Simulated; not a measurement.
# Charge state 0 of Bi_F in KF (Fm-3m), part 2 of 2

One charge state (0) of a substitutional impurity in KF (Fm-3m), run in a cell of 54 host atoms with 1 F taken out and 1 Bi put in.

Plane-wave PAW DFT, PBEsol; relaxation and single points of a defect supercell.

So far: Starting point; Geometry, PBEsol.

### 3. Single point on the relaxed structure

Level of this step: plane-wave PAW DFT, PBEsol; single point of a neutral defect supercell on the structure relaxed with PBEsol; PAW set soft_1.

The relaxed structure is kept and the sampling changed to a 2×2×2 shifted mesh. This run also reports how far each state near the gap is spread, and the spin density at the nuclei.

The sampling is now a 2×2×2 shifted mesh.

Input file q0_M2.point/input.yaml:

```yaml
crystal:
  checkpoint: "../q0_M2.relax.run"
  host: checkpoint
basis:
  ecutwfc: 420
  xc_grid: 2
hamiltonian:
  xc: pbesol
  pseudopotentials: { kind: paw, paw: { folder: soft_1 }, xc_functional: pbe }
kpoints:
  mp_grid: { grid: [2, 2, 2], shift: [0.5, 0.5, 0.5] }
magnetization:
  spin_polarized: true
  initial_magnetization: 2
  spin_locking: { lock_magnetization: hard }
scf:
  occupations: { method: fermi_dirac, width: 0.01 }
  max_iter: 100
output:
  forces: true
  eigenvalues: true
  charged_corrections:
    epsilon: 2.02
    static_epsilon: 6.21
    defect_position: [0.5, 0.5, 0.5]
  eigenstates: { localisation: true }
  populations: true
  efg: {}
  band_densities: [{ bands: [v1, v1] }, { bands: [c1, c1] }]
  write_density: true
  write_potential: true
  volumetric_format: npy
  elf: true
checkpoint:
  read: "../q0_M2.relax.run"
  write: "../q0_M2.point.run"
  compress: false
  write_wavefunctions: false
  write_every: 100000
```

Command:

```console
dft run input.yaml --threads 4 --pin off --max-ram 7536MiB --backend cpu --events-out ev --progress --plain --runs-dir out
```

Numbers of over 12 decimals in the logs are rounded to 6 here.

The program printed:

```text
[...]
crystal.checkpoint: the structure is that of <dir>, a `relax` run, at its step 8: its result, under pbesol at a charge of 0 e; 54 atoms read, 0 with a starting moment; crystal.structure_sha256 for this input is
Bi: output.efg is read without spin–orbit coupling, which moves field gradients at and beside such atoms by some per cent and up to a factor of two; PAW files take it under magnetization.noncollinear and magnetization.spin_orbit
[...]
Crystal: 54 atoms, lattice volume = 1009.949 Å³
Basis set: ecut = 420 eV, 19795 PW (Γ), exchange–correlation on 160×160×160 points (8 copies of the dense FFT grid, shifted against one another)
Bands: 275, of which v1, the nominal top of the filled ones, is band 220 counted from 1 (219 counted from 0)
Symmetry: 1 space group operations
[...]
k-points: 4 of 8 (time reversal used)
[...]
Stability of the state it starts from, as read at its close in the collinear treatment: not read negative (Ritz values of 1 − χ₀K, real part plus size of imaginary part, from 0.45 to 0.54, by its mixing steps under no symmetry); [...]
Starting moments: Σ|m| = 2 μB on 54 of 54 sites; this step starts from the density that it was given
[...]
iter 1 solved again at ethr=1.01e-8 eV; its pass at ethr=3.10e-3 eV (dr2=4.46e-5 eV) is discarded
[...]
SCF iter   5: F=-74053.272703 eV  HF=-74053.272703 eV  |F-HF|=9.75e-10  |Δ(HF+E_count)|=   1.12e-7  Δρ=6.84e-7 (↑6.26e-7 ↓6.84e-7)  dr2=1.30e-8  dr2_m=5.27e-10  M=2.000 μB ∫|m|=2.053 μB  ethr=2.01e-11  ⟨swp⟩=7.0  Hψ=11243  notcnv=0
SCF 1 converged in 5 iterations: F = -74053.272703 eV  dr2 = 1.30e-8
[...]
SCF converged after 5 iterations
Magnetization: 2.0000 μB (221.0000 up, 219.0000 down)
Absolute magnetization: 2.0652 μB (∫|ρ↑−ρ↓|, with the PAW one-centre terms)
[...]
Per-site moments (μB) at R_I (Å): [(0.00025169, 1.034873), (4.8386825773301884e-5, 1.090044), (0.000144327, 1.083826), [... 51 left out ...]
Free energy (F): -74053.272703 eV
[...]
Internal energy: -74053.272700 eV  (E = F + TS)
E sigma→0 (E₀):  -74053.272702 eV
Entropy (-TS):   -0.000004 eV (-0.000 meV/atom)
Fermi energy:    5.936903 (↑ 6.860886, ↓ 5.936903) eV
[...]
--- Forces (eV/Å), atoms counted from 1 ---
  atom   1  K     -0.00083516    -0.00108385     0.00013588
  atom   2  F      0.00118798     0.00114601    -0.00180231
  [... 9 atoms left out ...]
  atom  12  F     -0.00058619    -0.00267229    -0.00311254
  [... 11 atoms left out ...]
  atom  24  F     -0.00278126    -0.00192304    -0.00307158
  [... 3 atoms left out ...]
  atom  28  Bi     0.00124232    -0.00129343     0.00087998
  atom  29  K      0.00386001     0.00277611     0.00017343
  [... 3 atoms left out ...]
  atom  33  K      0.00036734    -0.00556119     0.00320617
  [... 1 atom left out ...]
  atom  35  K      0.00464086     0.00035969    -0.00262196
  [... 8 atoms left out ...]
  atom  44  F      0.00136643     0.00233733     0.00332857
  atom  45  K     -0.00362727    -0.00041762     0.00263490
  [... 1 atom left out ...]
  atom  47  K      0.00129615     0.00790320    -0.00286238
  [... 3 atoms left out ...]
  atom  51  K     -0.00310350    -0.00419826    -0.00120152
  [... 3 atoms left out ...]
  max |Σ_I F_I| component: 1.01e-6 eV/Å
--- PAW observables at the nuclei: V_zz in 10²¹ V/m², potentials from the cell's mean, atoms counted from 1 ---
  [... 22 lines on atoms farther from the defect left out ...]
  atom  12  F  V_zz =    +0.431538   η = 0.2227   by run symmetry: allowed
            electrostatic potential = -736.659205 V   contact ρ = 3116.103146 e/Å³   contact ρ_s (e/Å³): all electrons +0.072711, valence +0.090675
  [... 22 lines on atoms farther from the defect left out ...]
  atom  24  F  V_zz =    +0.432980   η = 0.2260   by run symmetry: allowed
[...]
atom  28  Bi V_zz =  -183.812334   η = 0.0006   by run symmetry: allowed
[...]
atom  29  K  V_zz =    -2.518640   η = 0.0137   by run symmetry: allowed
[...]
atom  33  K  V_zz =    -2.455000   η = 0.0165   by run symmetry: allowed
[...]
atom  35  K  V_zz =    -2.474098   η = 0.0183   by run symmetry: allowed
[...]
atom  44  F  V_zz =    +0.432676   η = 0.2223   by run symmetry: allowed
[...]
atom  45  K  V_zz =    -2.481941   η = 0.0180   by run symmetry: allowed
[...]
atom  47  K  V_zz =    -2.455240   η = 0.0155   by run symmetry: allowed
[...]
atom  51  K  V_zz =    -2.520138   η = 0.0138   by run symmetry: allowed
[...]
--- Band table (eV; the first three rows and the last of 8) ---
[...]
[... further k-points left out ...]
--- Löwdin populations: 54 sites ---
  site symbol       q [e]    m [muB]
     0      K      8.1438     0.0002
     1      F      7.7728     0.0001
  [... 9 atoms left out ...]
    11      F      7.7693     0.0079
  [... 11 atoms left out ...]
    23      F      7.7693     0.0079
  [... 3 atoms left out ...]
    27     Bi     15.6078     1.7712
    28      K      8.1616     0.0159
  [... 3 atoms left out ...]
    32      K      8.1615     0.0161
  [... 1 atom left out ...]
    34      K      8.1616     0.0160
  [... 8 atoms left out ...]
    43      F      7.7693     0.0079
    44      K      8.1616     0.0160
  [... 1 atom left out ...]
    46      K      8.1615     0.0161
  [... 3 atoms left out ...]
    50      K      8.1616     0.0159
  [... 3 atoms left out ...]
  spilling = 0.005246 (of n_electrons = 440.000000)
--- Band densities, each state counted as filled ---
  window                                       electrons  max residual (eV)  cut levels
  bands: [v1, v1]                    1.000000 + 1.000000             4.9e-4           0
  bands: [c1, c1]                    1.000000 + 1.000000             5.0e-4           0
```

Run time: 2.4 min. Hardware: 4 threads of Intel Xeon Platinum 8488C (Sapphire Rapids), shared host; peak memory 5.4 GiB.

Under PBEsol at a 2×2×2 shifted mesh the largest force component on this structure is 0.01 eV/Å.

States next to the filling edge at the first k-point, on the run's own zero (eigenstates.tsv). The participation number counts the atoms that a state is spread over, of 54; bands count from 0.

| spin | band | energy (eV) | occupation | participation | largest share on | share |
| --- | --- | --- | --- | --- | --- | --- |
| down | 213 | 1.797 | 1.00 | 17.7 | F10 | 0.10 |
| down | 214 | 1.798 | 1.00 | 17.6 | F30 | 0.11 |
| down | 215 | 1.802 | 1.00 | 20.5 | F34 | 0.06 |
| down | 216 | 1.833 | 1.00 | 17.3 | F30 | 0.09 |
| down | 217 | 1.833 | 1.00 | 17.3 | F34 | 0.10 |
| down | 218 | 5.822 | 1.00 | 2.5 | Bi28 | 0.63 |
| down | 219 | 6.071 | 0.00 | 2.4 | Bi28 | 0.63 |
| down | 220 | 6.074 | 0.00 | 2.4 | Bi28 | 0.63 |
| down | 221 | 8.327 | 0.00 | 53.0 | F2 | 0.02 |
| down | 222 | 9.651 | 0.00 | 51.4 | F2 | 0.03 |
| down | 223 | 10.175 | 0.00 | 45.2 | K23 | 0.03 |
| up | 215 | 1.798 | 1.00 | 20.3 | F48 | 0.06 |
| up | 216 | 1.830 | 1.00 | 17.1 | F30 | 0.09 |
| up | 217 | 1.830 | 1.00 | 17.0 | F34 | 0.10 |
| up | 218 | 4.739 | 1.00 | 2.3 | Bi28 | 0.65 |
| up | 219 | 4.742 | 1.00 | 2.3 | Bi28 | 0.65 |
| up | 220 | 5.400 | 1.00 | 2.4 | Bi28 | 0.64 |
| up | 221 | 8.304 | 0.00 | 53.0 | F2 | 0.02 |
| up | 222 | 9.632 | 0.00 | 51.7 | F8 | 0.02 |
| up | 223 | 10.028 | 0.00 | 32.3 | Bi28 | 0.09 |
| up | 224 | 10.028 | 0.00 | 32.3 | Bi28 | 0.09 |
| up | 225 | 10.126 | 0.00 | 34.1 | Bi28 | 0.07 |

Under PBEsol at the first k-point of a 2×2×2 shifted mesh, the highest filled state is spin down, spread over 2 of 54 atoms, and the lowest empty one, 0.25 eV above it, is spin down, spread over 2 of 54 atoms.

Valence electrons by atom (Löwdin), nearest atoms first, with the excess over far atoms of the same element, which can also hold differences between inequivalent host sites (the log counts sites from 0):

| atom | distance from the centre (Å) | electrons | excess |
| --- | --- | --- | --- |
| Bi28 | 0.01 | 15.608 | - |
| K35 | 3.05 | 8.162 | 0.020 |
| K51 | 3.05 | 8.162 | 0.020 |
| K47 | 3.05 | 8.162 | 0.020 |
| K29 | 3.06 | 8.162 | 0.020 |
| K33 | 3.06 | 8.162 | 0.020 |
| K45 | 3.06 | 8.162 | 0.020 |
| F12 | 3.78 | 7.769 | -0.005 |

The largest moments in the atoms' spheres: Bi28 0.78, K47 0.02, K33 0.02, K35 0.02, K45 0.02, K29 0.02 μB.

Contact couplings A = (2/3) μ0 ge μB gN μN ρs / (2S h), for each element's most abundant magnetic isotope:

| atom | isotope | distance from the centre (Å) | contact spin density (e/Å³) | A (MHz) |
| --- | --- | --- | --- | --- |
| Bi28 | 209Bi | 0.01 | -18.5 | -1001.0 |
| F44 | 19F | 3.78 | 0.0729 | 22.7 |
| F24 | 19F | 3.78 | 0.0728 | 22.7 |
| F12 | 19F | 3.78 | 0.0727 | 22.7 |
| F32 | 19F | 3.78 | 0.0726 | 22.6 |
| F40 | 19F | 3.78 | 0.0725 | 22.6 |
| F16 | 19F | 3.78 | 0.0719 | 22.4 |
| K33 | 39K | 3.06 | 0.570 | 8.8 |
| K47 | 39K | 3.05 | 0.570 | 8.8 |
| K35 | 39K | 3.05 | 0.566 | 8.8 |

Spin density in the ac plane at fractional y = 0.500, through the centre, with atoms of F and Bi within 0.45 Å of it.

Values in e/Å³, 13 rows by 16 columns, each cell a mean:
```
0.00 0.00 0.00 0.00 0.00 0.00 0.00 0.00 0.00 0.00 0.00 0.00 0.00 0.00 0.00 0.00
0.00 0.00 0.01 0.00 0.00 0.00 0.00 0.00 0.00 0.00 0.00 0.00 0.00 0.00 0.00 0.00
0.00 0.00 0.01 0.01 0.00 0.00 0.00 0.00 0.00 0.00 0.00 0.00 0.00 0.00 0.00 0.00
0.00 0.00 0.00 0.00 0.00 0.01 0.01 0.01 0.00 0.00 0.00 0.00 0.00 0.00 0.00 0.00
0.00 0.00 0.00 0.00 0.01 0.05 0.08 0.05 0.01 0.00 0.00 0.00 0.00 0.00 0.00 0.00
0.00 0.00 0.00 0.00 0.01 0.05 0.10 0.05 0.01 0.00 0.00 0.00 0.00 0.00 0.00 0.00
0.00 0.00 0.00 0.00 0.00 0.01 0.03 0.04 0.07 0.03 0.03 0.00 0.00 0.00 0.00 0.00
0.00 0.00 0.00 0.00 0.00 0.00 0.00 0.01 0.04 0.10 0.07 0.02 0.00 0.00 0.00 0.00
0.00 0.00 0.00 0.00 0.00 0.00 0.00 0.00 0.03 0.06 0.05 0.02 0.00 0.00 0.00 0.00
0.00 0.00 0.00 0.00 0.00 0.00 0.00 0.00 0.00 0.01 0.01 0.00 0.00 0.00 0.00 0.00
0.00 0.00 0.00 0.00 0.00 0.00 0.00 0.00 0.00 0.00 0.00 0.00 0.01 0.01 0.00 0.00
0.00 0.00 0.00 0.00 0.00 0.00 0.00 0.00 0.00 0.00 0.00 0.00 0.00 0.00 0.00 0.00
0.00 0.00 0.00 0.00 0.00 0.00 0.00 0.00 0.00 0.00 0.00 0.00 0.00 0.00 0.00 0.00
```
Columns run along a (11.3 Å), rows up along c (11.3 Å). Atoms in or near the plane, at fractional coordinates: F at (0.17, 0.17), F at (0.16, 0.50), F at (0.16, 0.84), F at (0.50, 0.16), Bi at (0.50, 0.50), F at (0.50, 0.84), F at (0.84, 0.16), F at (0.84, 0.50), F at (0.83, 0.83).

Valence density in the ac plane at fractional y = 0.500, through the centre, with atoms of F and Bi within 0.45 Å of it. It is the smooth field of the valence electrons, not physical close to the nuclei.

Values in units of 1e0 e/Å³, 13 rows by 16 columns, each cell a mean:
```
0.0 0.2 0.2 0.0 0.0 0.0 0.1 0.3 0.1 0.0 0.0 0.1 0.2 0.1 0.0 0.0
0.1 0.9 5.1 1.4 0.1 0.0 0.3 4.3 4.1 0.2 0.0 0.1 1.9 4.5 0.5 0.0
0.0 0.3 4.2 3.4 0.2 0.0 0.1 1.6 4.4 0.6 0.1 0.0 0.8 5.7 1.9 0.1
0.0 0.0 0.1 0.2 0.1 0.0 0.0 0.1 0.1 0.1 0.0 0.0 0.0 0.2 0.2 0.1
0.0 0.1 0.0 0.0 0.0 0.1 0.2 0.2 0.1 0.0 0.0 0.0 0.1 0.0 0.0 0.0
0.1 0.9 1.9 0.3 0.0 0.1 0.7 2.7 1.7 0.3 0.1 0.1 0.8 1.8 0.3 0.0
0.1 0.9 7.8 2.9 0.1 0.1 0.5 4.3 6.0 1.3 0.2 0.1 1.0 7.9 2.8 0.1
0.0 0.1 0.5 0.7 0.1 0.0 0.1 0.6 1.7 0.9 0.2 0.0 0.1 0.6 0.8 0.1
0.0 0.0 0.0 0.0 0.0 0.0 0.0 0.1 0.1 0.1 0.1 0.0 0.0 0.0 0.0 0.0
0.1 0.3 0.5 0.1 0.0 0.0 0.1 0.3 0.1 0.0 0.0 0.1 0.4 0.3 0.1 0.0
0.0 0.8 7.1 3.0 0.1 0.0 0.3 4.4 4.8 0.3 0.0 0.1 2.0 7.4 1.2 0.1
0.0 0.1 1.7 2.2 0.2 0.0 0.1 1.2 3.9 0.7 0.1 0.0 0.3 2.7 1.5 0.1
0.0 0.0 0.0 0.1 0.1 0.0 0.0 0.0 0.1 0.1 0.0 0.0 0.0 0.1 0.1 0.1
```
Columns run along a (11.3 Å), rows up along c (11.3 Å). Atoms in or near the plane, at fractional coordinates: F at (0.17, 0.17), F at (0.16, 0.50), F at (0.16, 0.84), F at (0.50, 0.16), Bi at (0.50, 0.50), F at (0.50, 0.84), F at (0.84, 0.16), F at (0.84, 0.50), F at (0.83, 0.83).

ELF in the ac plane at fractional y = 0.500, through the centre, with atoms of F and Bi within 0.45 Å of it. It is the smooth field of the valence electrons, not physical close to the nuclei.

Ten even steps from '0' (0.01) to '9' (0.80), each cell a mean:
```
00111000000002210000000011000000
01577520000036886200000467631000
02799984000038999840001599996200
01699799500017987984000489789620
00279999720002799996100159989840
00015899720000157885100004799840
00000244310000001232000000134420
00000000001244432000000000000000
00111000003566778620000011100000
02576420014665556884100257641000
03899973014765323578510389997200
02798798303775211257840279879830
00389899611587421135761038989961
00026898610158754345663003799861
00000344200014787666652000134430
00000000000000246766531000000000
00111000000000001222210011000000
01577520000014542000000367630000
02799984000038998620001589996100
01699799500028988972000489889620
00279899720004998995100159989940
00015899720000489996100004799851
00000244310000024653100000145420
00000000000000000000000000000000
```
Columns run along a (11.3 Å), rows up along c (11.3 Å). Atoms in or near the plane, at fractional coordinates: F at (0.17, 0.17), F at (0.16, 0.50), F at (0.16, 0.84), F at (0.50, 0.16), Bi at (0.50, 0.50), F at (0.50, 0.84), F at (0.84, 0.16), F at (0.84, 0.50), F at (0.83, 0.83).

From the caveats of place-levels on the PBEsol run of this state at a 2×2×2 shifted mesh, each cut to its opening words:

- charge 0 (2 μB): its alignment with the host at atomic sites is doubtful: the cell is too small to show whether the defect's potential has decayed: take a larger one
- charge 0 (2 μB): flagged: stability check not made

### 4. What came out

- charge: 0
- total moment: 2.00 μB, locked in the input
- energy gained in the first finished relaxation of this state as set up: 4.35 eV, from the randomly displaced start
- largest displacement from the ideal sites: 0.40 Å
- neighbours of Bi28: K 3.06, K 3.06, K 3.06, K 3.06, K 3.06, K 3.06 Å
- move of Bi28 off its site: 0.00 Å
- highest filled state at the first k-point: spin down, spread over 2 of 54 atoms
- lowest empty state at the first k-point: 0.25 eV above it, spin down, spread over 2 of 54 atoms
- largest contact hyperfine coupling: -1001 MHz (209Bi, Bi28)

In words: At charge 0 the cell relaxes by 4.35 eV from its start (a figure that depends in part on that start) in its first finished relaxation; after the last one (PBEsol) atoms stand up to 0.40 Å from the ideal sites; at the first k-point the highest filled state is spread over 2 of 54 atoms and the lowest empty one lies 0.25 eV above it. place-levels (PBEsol) holds charge 0 at 2 μB (lowest) and 0 μB (0.51 eV over the lowest), and puts (0/−1) at 4.70 eV above the valence top, with a gap of 6.15 eV. The energy fell by 4.353 eV from the randomly displaced start; against the sites as typed, K47 ends farthest off, by 0.40 Å, once the mean shift is taken out. What this leaves open: PBEsol makes the gap too small and tends to spread out bound carriers; spin–orbit coupling, which can matter with heavy atoms, is left out.

[Logs are printed without paths, hosts, clocks, repeated set-up lines and the standing remarks that a program may print on its own settings, such as how far it seeks lower states.]

[Hosts, paths, dates, database ids (printed as entryN), source tags and the programs' standing remarks are cut or masked in the printed files.]

[A defect's name tells the site on which it was built; relaxed atoms can leave that site.]

[For some hosts the program warned that the k-mesh of the response run may be too coarse for force constants and the static dielectric constant; such warnings are not shown here.]
